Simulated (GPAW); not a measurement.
**A GW run on BiOCl (P4/nmm) in GPAW, with inputs changed**

Aim: change inputs of a GW run on BiOCl (P4/nmm) and see what moves.

Method: LDA and many-body steps on it, plane waves, in GPAW 26.7.0.

## 1. The starting structure

It takes space group P4/nmm (No. 129, tetragonal). The conventional cell has a = 3.886 Å, b = 3.886 Å, c = 7.349 Å, α = 90.00°, β = 90.00°, γ = 90.00°. Bi has 4 O at 2.31 Å and 4 Cl at 3.06 Å nearest. Cl has 4 Bi at 3.06 Å nearest. Nearest to O lie 4 Bi at 2.31 Å. Farther neighbours and most contacts between anions are not listed.

As a file:

```xyz
6
Lattice="3.8855 0.0000 0.0000 0.0000 3.8855 0.0000 0.0000 0.0000 7.3489" Properties=species:S:1:pos:R:3 pbc="T T T"
Bi    1.9428    0.0000    2.4181
Bi    0.0000    1.9428    4.9308
Cl    0.0000    1.9428    1.0818
Cl    1.9428    0.0000    6.2671
O     0.0000    0.0000    3.6744
O     1.9428    1.9428    3.6744
```

The cell and positions come from the Crystallography Open Database and are kept as given unless a step says otherwise. Spin-orbit coupling is left out unless a step names it.

## 2. Base

This step: GPAW 26.7.0; G0W0 on LDA, plane waves, PAW.

G0W0 replaces the xc potential by the self-energy, built once from these orbitals. Only a window of levels is corrected, while the sums run over the empty bands that the input names.

run.py

```python
import json
import numpy as np
from gpaw.mpi import world
from gpaw.response.g0w0 import G0W0

gw = G0W0('full.gpw',
    filename='gw',
    kpts=[0, 1, 7],
    bands=(26, 30),
    ecut=75,
    nbands=163,
    integrate_gamma='WS',
    ppa=True)
gw.calculate()
res = {mode: {k: v for k, v in r.items() if k != 'sigma_eskwn'}
       for mode, r in gw.all_results.items()}

if world.rank == 0:
    with open('result.json', 'w') as f:
        json.dump(res, f, default=lambda x: x.tolist())
```

Started as:

```sh
$ mpirun -n 4 gpaw python run.py
```

Numbers of over 12 decimals in the logs are rounded to 6 here.

Log:

```text
Using integrator: PointIntegrator
FrequencyGridDescriptor(from 0.000+0.000j to 0.000+27.211j eV, 2 points)
Nonperiodic BCs:  [False False False]
Using integrator: PointIntegrator
FrequencyGridDescriptor(from 0.000+0.000j to 0.000+27.211j eV, 2 points)
Nonperiodic BCs:  [False False False]
  ___  _ _ _
 |   || | | |
 | | || | | |
 |__ ||_____|
 |___|

BZ k-points: Symmetries present (total): 8

  [... matrices ...]
32 k-points: 4 x 4 x 2 Monkhorst-Pack grid + [1/8,1/8,1/4]
12 k-points in the irreducible part of the Brillouin zone
       k-points in crystal coordinates                weights
   0:     0.00000000    0.00000000    0.00000000          1/32
   1:     0.00000000    0.00000000    0.50000000          1/32
   2:     0.25000000    0.00000000    0.00000000          4/32
   3:     0.25000000    0.00000000    0.50000000          4/32
   4:     0.25000000    0.25000000    0.00000000          4/32
   5:     0.25000000    0.25000000    0.50000000          4/32
   6:     0.50000000    0.00000000    0.00000000          2/32
   7:     0.50000000    0.00000000    0.50000000          2/32
   8:     0.50000000    0.25000000    0.00000000          4/32
   9:     0.50000000    0.25000000    0.50000000          4/32
          ...
  11:     0.50000000    0.50000000    0.50000000          1/32

Distributing spins, k-points and bands (1 x 3 x 4) over 4 processes
Number of blocks: 1

Quasi particle states:
k-points (IBZ indices): [0, 1, 7]
Band range: (26, 30)
  [... matrices ...]
Computational parameters:
Plane wave cut-off: 75 eV
Number of bands: 163
Coulomb cutoff: None
Broadening: 0.1 eV

fxc modes: GW
Kernel: RPA
Using Godby-Needs plasmon-pole approximation:
  Fitting energy: i*E0, E0 = 1.000 Hartree
Summing all q:

Calculating screened Coulomb potential
No Coulomb truncation
FrequencyGridDescriptor(from 0.000+0.000j to 0.000+27.211j eV, 2 points)
Removing empty qpoint cache files...

Calculating chi0 body with:
    Ground state adapter containing:
    Number of spins: 1
    Number of kpoints: 32
    Number of irreducible kpoints: 12
    Number of completely occupied states: 28
    Number of partially occupied states: 28
    Occupied states memory: 10.3359375 M / cpu

    Linear response parametrization:
    q_c: [0.0, 0.0, 0.0]
    Number of frequency points: 2
    Planewave cutoff: 75.0
    Number of bands: 163
    Number of planewaves: 167
    Broadening (eta): 1e-06
    comm.size: 4
    kncomm.size: 4
    blockcomm.size: 1

    Memory estimate of potentially large arrays:
        chi0_wGG: 0.851105 M / cpu
Integrating chi0 body.

Symmetries of q_c:
    Direct symmetries (Uq -> q): 8
    Indirect symmetries (TUq -> q): 8
In total 16 allowed symmetries.

  [... matrices ...]
12 groups of equivalent kpoints. 62.5% reduction.

Integral kind: response function
Integrating chi0 head and wings.

Symmetries of q_c:
    Direct symmetries (Uq -> q): 8
    Indirect symmetries (TUq -> q): 8
In total 16 allowed symmetries.

  [... matrices ...]
12 groups of equivalent kpoints. 62.5% reduction.

Integral kind: response function wings

Calculating chi0 body with:
    Ground state adapter containing:
    Number of spins: 1
    Number of kpoints: 32
    Number of irreducible kpoints: 12
    Number of completely occupied states: 28
    Number of partially occupied states: 28
    Occupied states memory: 10.3359375 M / cpu

    Linear response parametrization:
[... the further q-points ...]

Results:
f:      Occupation numbers
eps:     KS-eigenvalues [eV]
vxc:     KS vxc [eV]
exx:     Exact exchange [eV]
sigma:   Self-energies [eV]
dsigma:  Self-energy derivatives
Z:       Renormalization factors
qp:      QP-energies [eV]

k-point 0 (0): (0.000, 0.000, 0.000)                GW
band       f     eps     vxc     exx   sigma  dsigma       Z      qp
                                                                   GW
  26   1.000   3.741 -17.346 -21.226   3.500  -0.283   0.779   3.446
  27   1.000   3.957 -18.343 -21.493   3.122  -0.277   0.783   3.935
  28   0.000   7.714 -15.414 -10.974  -3.202  -0.210   0.826   8.738
  29   0.000   8.391 -15.398 -10.947  -3.106  -0.217   0.821   9.496

k-point 1 (1): (0.000, 0.000, 0.500)                GW
band       f     eps     vxc     exx   sigma  dsigma       Z      qp
                                                                   GW
  26   1.000   4.333 -19.862 -23.587   3.849  -0.296   0.772   4.429
  27   1.000   4.390 -17.592 -21.050   2.947  -0.266   0.790   3.986
[...]
k-point 2 (7): (0.500, 0.000, 0.500)                GW
band       f     eps     vxc     exx   sigma  dsigma       Z      qp
                                                                   GW
[...]
27   1.000   4.676 -18.743 -21.755   2.935  -0.269   0.788   4.615
  28   0.000   9.016 -15.444 -10.931  -3.172  -0.224   0.817  10.110
  29   0.000   9.016 -15.444 -10.931  -3.172  -0.224   0.817  10.111
```

The job ended after 1.8 min (4 MPI ranks of Arm Neoverse V2, shared host; peak memory 2.4 GiB).

This step gave:

```yaml
g0w0_gap_on_the_points_computed: 3.502 eV
least_direct_g0w0_gap_on_the_computed_points: 3.689 eV
z_at_the_valence_top: 0.7882
z_at_the_conduction_bottom: 0.8292
starting_gap_on_the_mesh: 2.538 eV
k_of_the_valence_top: 0.5, 0, 0.5
k_of_the_conduction_bottom: 0, 0, 0.5
```

The gap on the mesh goes from 2.54 eV to 3.50 eV, a correction of +0.96 eV.

## 3. Point off the mesh

run.py, as its differences from that of step 2:

```diff
@@ -7,6 +7,6 @@
     filename='gw',
-    kpts=[0, 1, 7],
+    kpts=[[0.137, 0.291, 0]],
     bands=(26, 30),
-    ecut=75,
-    nbands=163,
+    ecut=100,
+    nbands=251,
     integrate_gamma='WS',
```

Started as:

```sh
$ mpirun -n 4 gpaw python run.py
```

Log:

```text

--- the script ended with ---
ValueError: Could not find k-point: [0.137, 0.291, 0]
```

Run time: 12 s. Hardware: 4 MPI ranks; peak memory 0.66 GiB.

The run stopped with an error after 12 s.

The program's words: ValueError: Could not find k-point: [0.137, 0.291, 0]

The fault put into this input: point off the mesh.

## 4. Side by side

Times are wall times on 4 MPI ranks of Arm Neoverse V2, shared host, good to a factor of about two.

| run | mesh | bands | screening cutoff (eV) | DFT gap (eV) | gap on the mesh (eV) | direct (eV) | time |
| --- | --- | --- | --- | --- | --- | --- | --- |
| base | 4×4×2 | 163 | 75 | 2.538 | 3.502 | 3.689 | 1.8 min |

## 5. Results

```yaml
base: 3.502 eV
known_limits: not at the basis limit; no spin-orbit coupling; coarse k mesh
```

What this shows: Bands and cutoff are finite, so the gap is not at the basis limit. The miss can reach some tenths of an eV and take either sign; the mesh is an error of its own. These stock PAW sets were not made for GW. In the G0W0 run levels were corrected at 3 k points alone, so a gap called «on the mesh» is the least over those, and an edge elsewhere would be missed. A denser mesh or path gives a starting gap of 2.46 eV: the GW mesh misses a band edge, so its gaps are not the fundamental one. The 4×4×2 mesh is coarse for this cell, which bears on the long-range parts of exchange and screening. Where an edge is built on 6p states of lead, bismuth or thallium, scalar-relativistic gaps usually stand too wide, by a few tenths to over one eV. The many-body steps are scalar-relativistic: spin-orbit coupling is not in them.

[Paths, hosts, dates, memory and timing lines, banners, echoed tables and standing remarks are left out of the program output.]

[Logs are printed without paths, hosts, clocks, repeated set-up lines and the standing remarks that a program may print on its own settings, such as how far it seeks lower states.]

[Runs of the session that timed out or met a known fault of the program may be left out.]

[Hosts, paths, dates, database ids (printed as entryN), source tags and the programs' standing remarks are cut or masked in the printed files.]
